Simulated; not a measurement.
# V_Zn (0) in a 72-atom cell of ZnO (P6_3mc), part 2 of 2

One charge state (0) of a vacancy in ZnO (P6_3mc), run in a cell of 72 host atoms with 1 Zn taken out.

Plane-wave PAW DFT, r2SCAN; relaxation and single points of a defect supercell.

So far: Starting point; Geometry, r2SCAN.

## (3) Levels and charges at this geometry

Level of this step: plane-wave PAW DFT, r2SCAN; single point of a neutral defect supercell on the structure relaxed with r2SCAN; PAW set soft_1.

The relaxed structure is kept and the sampling changed to a 2×2×2 shifted mesh. This run also reports how far each state near the gap is spread, and the spin density at the nuclei.

The sampling is now a 2×2×2 shifted mesh.

The input, q0_M2.point/input.yaml:

```yaml
crystal:
  checkpoint: "../q0_M2.relax.run"
  host: checkpoint
basis:
  ecutwfc: 500
  xc_grid: 2
hamiltonian:
  xc: r2scan
  pseudopotentials: { kind: paw, paw: { folder: soft_1 } }
kpoints:
  mp_grid: { grid: [2, 2, 2], shift: [0.5, 0.5, 0.5] }
magnetization:
  spin_polarized: true
  initial_magnetization: 2
  spin_locking: { lock_magnetization: hard }
scf:
  occupations: { method: fermi_dirac, width: 0.01 }
  max_iter: 100
output:
  forces: true
  eigenvalues: true
  charged_corrections:
    epsilon: [5.3, 5.3, 5.34]
    static_epsilon: [10.07, 10.07, 10.93]
    defect_position: [0.444444, 0.555556, 0.500209]
  eigenstates: { localisation: true }
  populations: true
  efg: {}
  band_densities: [{ bands: [v1, v1] }, { bands: [c1, c1] }]
  write_density: true
  write_potential: true
  volumetric_format: npy
  elf: true
checkpoint:
  read: "../q0_M2.relax.run"
  write: "../q0_M2.point.run"
  compress: false
  write_wavefunctions: false
  write_every: 100000
```

The run is started by

```
$ dft run input.yaml --threads 8 --pin off --max-ram 15073MiB --backend cpu --events-out ev --progress --plain --runs-dir out
```

Numbers of over 12 decimals in the logs are rounded to 6 here.

Log:

```text
[...]
crystal.checkpoint: the structure is that of <dir>, a `relax` run, at its step 6: its result, under r2scan at a charge of 0 e; 71 atoms read, 0 with a starting moment; crystal.structure_sha256 for this input is
[...]
Crystal: 71 atoms, lattice volume = 812.558 Å³
Basis set: ecut = 500 eV, 20719 PW (Γ), exchange–correlation on 144×144×150 points (8 copies of the dense FFT grid, shifted against one another)
Bands: 390, of which v1, the nominal top of the filled ones, is band 318 counted from 1 (317 counted from 0)
Symmetry: 1 space group operations
[...]
k-points: 4 of 8 (time reversal used)
[...]
Stability of the state it starts from, as read at its close in the collinear treatment: not read, because the mixer in use, unlike msr1, does not test its closes by its own steps (another_mixer); its run was given moments
Starting moments: Σ|m| = 2 μB on 71 of 71 sites; this step starts from the density that it was given
[...]
SCF iter  16: F=-136885.088693 eV  HF=-136885.088693 eV  |F-HF|=1.75e-10  |Δ(HF+E_count)|=   2.10e-9  Δρ=8.79e-7 (↑7.83e-7 ↓8.79e-7)  dr2=1.62e-8  dr2_τ=1.42e-10  dr2_m=3.17e-10  M=2.000 μB ∫|m|=2.411 μB  ethr=6.94e-12  ⟨swp⟩=7.0  Hψ=16562  notcnv=0
SCF 1 converged in 16 iterations: F = -136885.088693 eV  dr2 = 1.62e-8
[...]
this state was not tested for a lower state beside it, because the mixer in use, unlike msr1, does not test its closes by its own steps (another_mixer; see scf.mixing.algorithm and scf.lower_state_search)
SCF converged after 16 iterations
Magnetization: 2.0000 μB (319.0000 up, 317.0000 down)
Absolute magnetization: 2.4217 μB (∫|ρ↑−ρ↓|, with the PAW one-centre terms)
[...]
Per-site moments (μB) at R_I (Å): [(0.00475018, 0.801096), (0.00524709, 0.800684), (0.019334, 0.798495), [... 68 left out ...]
Free energy (F): -136885.088693 eV
[...]
Internal energy: -136885.087866 eV  (E = F + TS)
E sigma→0 (E₀):  -136885.088279 eV
Entropy (-TS):   -0.000827 eV (-0.012 meV/atom)
Fermi energy:    7.177932 (↑ 8.318144, ↓ 7.147779) eV
[...]
--- Forces (eV/Å), atoms counted from 1 ---
  atom   1  Zn     0.02979764    -0.00477070    -0.01222250
  atom   2  Zn     0.00017134     0.01944672    -0.02628861
  [... 6 atoms left out ...]
  atom   9  Zn     0.03319958    -0.01010617    -0.03494801
  [... 1 atom left out ...]
  atom  11  O      0.04180440    -0.02053431    -0.01692836
  [... 1 atom left out ...]
  atom  13  Zn     0.06143625     0.04124520     0.00999514
  [... 19 atoms left out ...]
  atom  33  Zn    -0.00029400    -0.01249142     0.03625573
  [... 1 atom left out ...]
  atom  35  O     -0.00280419    -0.02497463    -0.01469712
  [... 1 atom left out ...]
  atom  37  Zn    -0.06353315     0.02372156    -0.00767463
  [... 1 atom left out ...]
  atom  39  O     -0.02052132    -0.01425184     0.04512049
  atom  40  Zn    -0.00828221     0.01513033     0.01873923
  [... 1 atom left out ...]
  atom  42  O      0.04379736     0.04305666     0.00788246
  [... 1 atom left out ...]
  atom  44  Zn    -0.02851564    -0.05045968    -0.04164233
  [... 27 atoms left out ...]
  max |Σ_I F_I| component: 4.48e-3 eV/Å
--- PAW observables at the nuclei: V_zz in 10²¹ V/m², potentials from the cell's mean, atoms counted from 1 ---
  [... 16 lines on atoms farther from the defect left out ...]
  atom   9  Zn V_zz =    -3.111337   η = 0.1770   by run symmetry: allowed
            electrostatic potential = -3946.070575 V   contact ρ = 169867.457280 e/Å³   contact ρ_s (e/Å³): all electrons -0.411750, valence -0.379232
  [... 2 lines on atoms farther from the defect left out ...]
  atom  11  O  V_zz =    -1.242529   η = 0.3868   by run symmetry: allowed
[...]
atom  13  Zn V_zz =    +3.462914   η = 0.7699   by run symmetry: allowed
[...]
atom  33  Zn V_zz =    -2.677704   η = 0.2430   by run symmetry: allowed
[...]
atom  35  O  V_zz =    -0.894500   η = 0.9999   by run symmetry: allowed
[...]
atom  37  Zn V_zz =    +3.257681   η = 0.7516   by run symmetry: allowed
[...]
atom  39  O  V_zz =    -0.395574   η = 0.3029   by run symmetry: allowed
[...]
atom  40  Zn V_zz =    -2.813142   η = 0.3120   by run symmetry: allowed
[...]
atom  42  O  V_zz =    -0.845016   η = 0.8274   by run symmetry: allowed
[...]
atom  44  Zn V_zz =    +3.018859   η = 0.8972   by run symmetry: allowed
[...]
--- Band table (eV; the first three rows and the last of 8) ---
[...]
[... further k-points left out ...]
--- Löwdin populations: 71 sites ---
  site symbol       q [e]    m [muB]
     0     Zn     10.5066     0.0022
     1     Zn     10.5047     0.0024
  [... 6 atoms left out ...]
     8     Zn     10.4892     0.0113
  [... 1 atom left out ...]
    10      O      7.1937     0.2318
  [... 1 atom left out ...]
    12     Zn     10.4854     0.0123
  [... 19 atoms left out ...]
    32     Zn     10.4865     0.0126
  [... 1 atom left out ...]
    34      O      7.1783     0.2601
  [... 1 atom left out ...]
    36     Zn     10.4845     0.0129
  [... 1 atom left out ...]
    38      O      7.1815     0.2453
    39     Zn     10.4877     0.0119
  [... 1 atom left out ...]
    41      O      7.1839     0.2463
  [... 1 atom left out ...]
    43     Zn     10.4849     0.0127
  [... 27 atoms left out ...]
  spilling = 0.009195 (of n_electrons = 636.000000)
--- Band densities, each state counted as filled ---
  window                                       electrons  max residual (eV)  cut levels
  bands: [v1, v1]                    1.000000 + 1.000000             3.5e-4           0
  bands: [c1, c1]                    1.000000 + 1.000000             2.8e-4           0
```

Wall time 4.6 min (8 threads of Arm Neoverse V2, shared host); peak memory 13 GiB.

Under r2SCAN at a 2×2×2 shifted mesh the largest force component on this structure is 0.06 eV/Å.

States next to the filling edge at the first k-point, on the run's own zero (eigenstates.tsv). The participation number counts the atoms that a state is spread over, of 71; bands count from 0.

```csv
spin,band,energy (eV),occupation,participation,largest share on,share
down,311,6.816,1.00,42.0,O35,0.08
down,312,6.843,1.00,53.9,O42,0.05
down,313,6.873,1.00,47.0,O39,0.06
down,314,6.921,1.00,53.1,O42,0.05
down,315,6.988,1.00,35.1,O11,0.11
down,316,7.046,1.00,31.9,O11,0.11
down,317,7.193,0.01,11.5,O39,0.25
down,318,7.290,0.00,12.3,O35,0.22
down,319,10.103,0.00,69.5,O20,0.02
down,320,10.951,0.00,58.5,O62,0.02
down,321,11.052,0.00,57.3,Zn34,0.03
up,313,6.780,1.00,59.1,O35,0.04
up,314,6.798,1.00,48.5,O42,0.05
up,315,6.808,1.00,59.7,O39,0.03
up,316,6.840,1.00,56.3,O11,0.05
up,317,6.963,1.00,62.2,O39,0.03
up,318,7.039,1.00,61.3,O39,0.03
up,319,10.064,0.00,69.6,O20,0.02
up,320,10.915,0.00,58.5,O62,0.02
up,321,11.008,0.00,57.2,Zn34,0.03
up,322,11.264,0.00,67.1,O4,0.02
up,323,11.858,0.00,56.3,O27,0.03
```

Under r2SCAN at the first k-point of a 2×2×2 shifted mesh, the highest filled state is spin down, spread over 32 of 71 atoms, and the lowest empty one, 0.15 eV above it, is spin down, spread over 12 of 71 atoms.

Valence electrons by atom (Löwdin), nearest atoms first, with the excess over far atoms of the same element, which can also hold differences between inequivalent host sites (the log counts sites from 0):

```csv
atom,distance from the centre (Å),electrons,excess
O39,1.99,7.181,-0.130
O42,2.01,7.184,-0.128
O11,2.04,7.194,-0.118
O35,2.04,7.178,-0.134
Zn13,3.07,10.485,-0.019
Zn40,3.08,10.488,-0.016
Zn9,3.09,10.489,-0.015
Zn37,3.09,10.485,-0.019
```

The largest moments in the atoms' spheres: O35 0.22, O42 0.21, O39 0.21, O11 0.19, O58 0.08, O27 0.08 μB.

Isotropic hyperfine couplings from the contact spin densities (Fermi contact term with core polarisation, no dipolar part), the largest:

```csv
atom,isotope,distance from the centre (Å),contact spin density (e/Å³),A (MHz)
O39,17O,1.99,0.290,-13.0
O35,17O,2.04,0.261,-11.7
Zn61,67Zn,3.15,-0.542,-11.2
Zn30,67Zn,3.16,-0.533,-11.1
O42,17O,2.01,0.246,-11.1
Zn45,67Zn,3.15,-0.523,-10.9
Zn14,67Zn,3.15,-0.509,-10.6
Zn69,67Zn,3.15,-0.501,-10.4
O11,17O,2.04,0.227,-10.2
Zn6,67Zn,3.15,-0.481,-10.0
```

Spin density in the ac plane at fractional y = 0.556, through the centre, with atoms of Zn and O within 0.45 Å of it.

Ten even steps from '_' (0.00 e/Å³) to '@' (0.40 e/Å³), each cell a mean:
```
______________________________________________________
______________________________________________________
______________________________________________________
______________________________________________________
______________________________________________________
______________________..::..__________________________
______________________++@@::__________________________
______________________++@@::__________________________
______________________--++..__________________________
______________________________________________________
______________________________________________________
____..::..______________________________::::__________
______..__________________________________..__________
______________________________________________________
______________________________________________________
______________________________________________________
______________________________________________________
______________________________________________________
________________________..____________________________
______________________..::..______________..__________
______________________________________________________
______________________________________________________
______________________________________________________
______________________________________________________
```
Columns run along a (9.6 Å), rows up along c (10.3 Å). Atoms in or near the plane, at fractional coordinates: Zn at (0.11, 0.00), O at (0.11, 0.19), Zn at (0.12, 0.50), O at (0.11, 0.69), Zn at (0.44, 0.99), O at (0.44, 0.18), O at (0.45, 0.69), Zn at (0.78, 0.00), O at (0.78, 0.19), Zn at (0.78, 0.50), O at (0.78, 0.69).

ELF of down spins in the ac plane at fractional y = 0.556, through the centre, with atoms of Zn and O within 0.45 Å of it. It is the smooth field of the valence electrons, not physical close to the nuclei.

Values, 13 rows by 16 columns, each cell a mean:
```
0.17 0.07 0.07 0.21 0.55 0.27 0.08 0.05 0.13 0.47 0.43 0.11 0.06 0.10 0.35 0.55
0.13 0.08 0.08 0.18 0.36 0.21 0.08 0.09 0.11 0.31 0.30 0.09 0.08 0.08 0.23 0.31
0.13 0.34 0.32 0.12 0.13 0.12 0.29 0.36 0.20 0.13 0.12 0.19 0.37 0.26 0.11 0.13
0.48 0.69 0.71 0.39 0.13 0.26 0.74 0.60 0.62 0.15 0.14 0.64 0.64 0.73 0.24 0.12
0.49 0.71 0.71 0.40 0.08 0.29 0.74 0.73 0.63 0.13 0.13 0.61 0.69 0.70 0.26 0.07
0.12 0.11 0.11 0.11 0.06 0.04 0.17 0.25 0.11 0.04 0.08 0.12 0.10 0.13 0.09 0.07
0.14 0.02 0.02 0.15 0.40 0.25 0.03 0.01 0.09 0.37 0.28 0.08 0.00 0.07 0.26 0.43
0.20 0.12 0.12 0.25 0.51 0.32 0.04 0.01 0.13 0.45 0.44 0.14 0.12 0.12 0.38 0.54
0.08 0.08 0.08 0.10 0.16 0.11 0.06 0.06 0.07 0.14 0.14 0.07 0.08 0.07 0.12 0.15
0.27 0.66 0.64 0.25 0.15 0.16 0.54 0.64 0.35 0.14 0.14 0.45 0.68 0.54 0.15 0.15
0.55 0.66 0.68 0.51 0.10 0.34 0.75 0.58 0.69 0.15 0.18 0.73 0.57 0.75 0.28 0.10
0.24 0.45 0.45 0.23 0.04 0.17 0.46 0.51 0.36 0.07 0.09 0.35 0.46 0.39 0.13 0.05
0.12 0.03 0.04 0.13 0.17 0.12 0.07 0.03 0.11 0.16 0.14 0.10 0.02 0.08 0.15 0.19
```
Columns run along a (9.6 Å), rows up along c (10.3 Å). Atoms in or near the plane, at fractional coordinates: Zn at (0.11, 0.00), O at (0.11, 0.19), Zn at (0.12, 0.50), O at (0.11, 0.69), Zn at (0.44, 0.99), O at (0.44, 0.18), O at (0.45, 0.69), Zn at (0.78, 0.00), O at (0.78, 0.19), Zn at (0.78, 0.50), O at (0.78, 0.69).

Valence density in the ac plane at fractional y = 0.556, through the centre, with atoms of Zn and O within 0.45 Å of it. It is the smooth field of the valence electrons, not physical close to the nuclei.

Ten steps, logarithmic in the rise over the least value, from '_' (0 e/Å³) to '@' (30 e/Å³), each cell a mean:
```
..--##%%++::........==##%%**::........--##%%++::......
....::--::............----::............::--::........
____________......______..____......______________....
______________________________________________________
______________..______....______..________________....
..::::--::..........::----::............::--::........
..--++**==::........--++**++::........--++**++::......
..==****++::........--****++::..__....--****++--..____
..::====--..________::--==--..______..::====--..______
__..::::::..__________....____________..::::::..______
__::==++==..________________________..::++++--..______
..==%%@@##--..______________________..==%%@@**::......
..--**%%**::......______________......--##%%++::......
....::--::........______________........::--::........
____________....________________....____________......
______________________________________________________
______________....____________......______________....
....::--::............::::::..........::::--::........
..--++**++::........--++++==::........--++**==::......
..==****++::..____..==****++::..____..==****++::..____
..::====--..______..::==++==::______..::====--..______
__..::::::..________..::::::..________..::::::..______
..::==++--..________::====--..______..::==++--..______
..==%%@@##::..____..==%%@@**::..__....==%%@@**::......
```
Columns run along a (9.6 Å), rows up along c (10.3 Å). Atoms in or near the plane, at fractional coordinates: Zn at (0.11, 0.00), O at (0.11, 0.19), Zn at (0.12, 0.50), O at (0.11, 0.69), Zn at (0.44, 0.99), O at (0.44, 0.18), O at (0.45, 0.69), Zn at (0.78, 0.00), O at (0.78, 0.19), Zn at (0.78, 0.50), O at (0.78, 0.69).

From the caveats of place-levels on the r2SCAN run of this state at a 2×2×2 shifted mesh, each cut to its opening words:

- charge 0 (2 μB): its moments are held at its close (magnetization.spin_locking), by a field of 0.010 eV a Bohr magneton, and its energy and levels are of the state that this [...]
- charge 0 (2 μB): flagged: stability check not made

## (4) Outcome

```yaml
charge: 0
total_moment: 2.00 μB, locked in the input
energy_gained_in_the_first_finished_relaxation_of_this_state_as_set_up: 1.44 eV, from the randomly displaced start
largest_displacement_from_the_ideal_sites: 0.10 Å
atoms_nearest_to_the_centre: O 1.99, O 2.01, O 2.04, O 2.04, Zn 3.07, Zn 3.08, Zn 3.09, Zn 3.09, Zn 3.10, Zn 3.10 Å
highest_filled_state_at_the_first_k_point: spin down, spread over 32 of 71 atoms
lowest_empty_state_at_the_first_k_point: 0.15 eV above it, spin down, spread over 12 of 71 atoms
largest_moment_in_an_atom_s_sphere: 0.22 μB on O35; 2 others come within a tenth of that
largest_contact_hyperfine_coupling: -13.0 MHz (17O, O39)
```

What this shows: At charge 0 the cell relaxes by 1.44 eV from its start (a figure that depends in part on that start) in its first finished relaxation; after the last one (r2SCAN) atoms stand up to 0.10 Å from the ideal sites; at the first k-point the highest filled state is spread over 32 of 71 atoms and the lowest empty one lies 0.15 eV above it. place-levels (r2SCAN) holds charge 0 at 2 μB (lowest) and 0 μB (0.05 eV over the lowest), and puts (+1/0) at 0.00 eV (with band filling) and (0/−1) at 0.16 eV above the valence top, with a gap of 1.30 eV. The energy fell by 1.435 eV from the randomly displaced start; against the sites as typed, O11 ends farthest off, by 0.10 Å, once the mean shift is taken out. Keep in mind: r2SCAN makes the gap too small and tends to spread out bound carriers.

[Logs are printed without paths, hosts, clocks, repeated set-up lines and the standing remarks that a program may print on its own settings, such as how far it seeks lower states.]

[Hosts, paths, dates, database ids (printed as entryN), source tags and the programs' standing remarks are cut or masked in the printed files.]

[A defect's name tells the site on which it was built; relaxed atoms can leave that site.]

[For some hosts the program warned that the k-mesh of the response run may be too coarse for force constants and the static dielectric constant; such warnings are not shown here.]
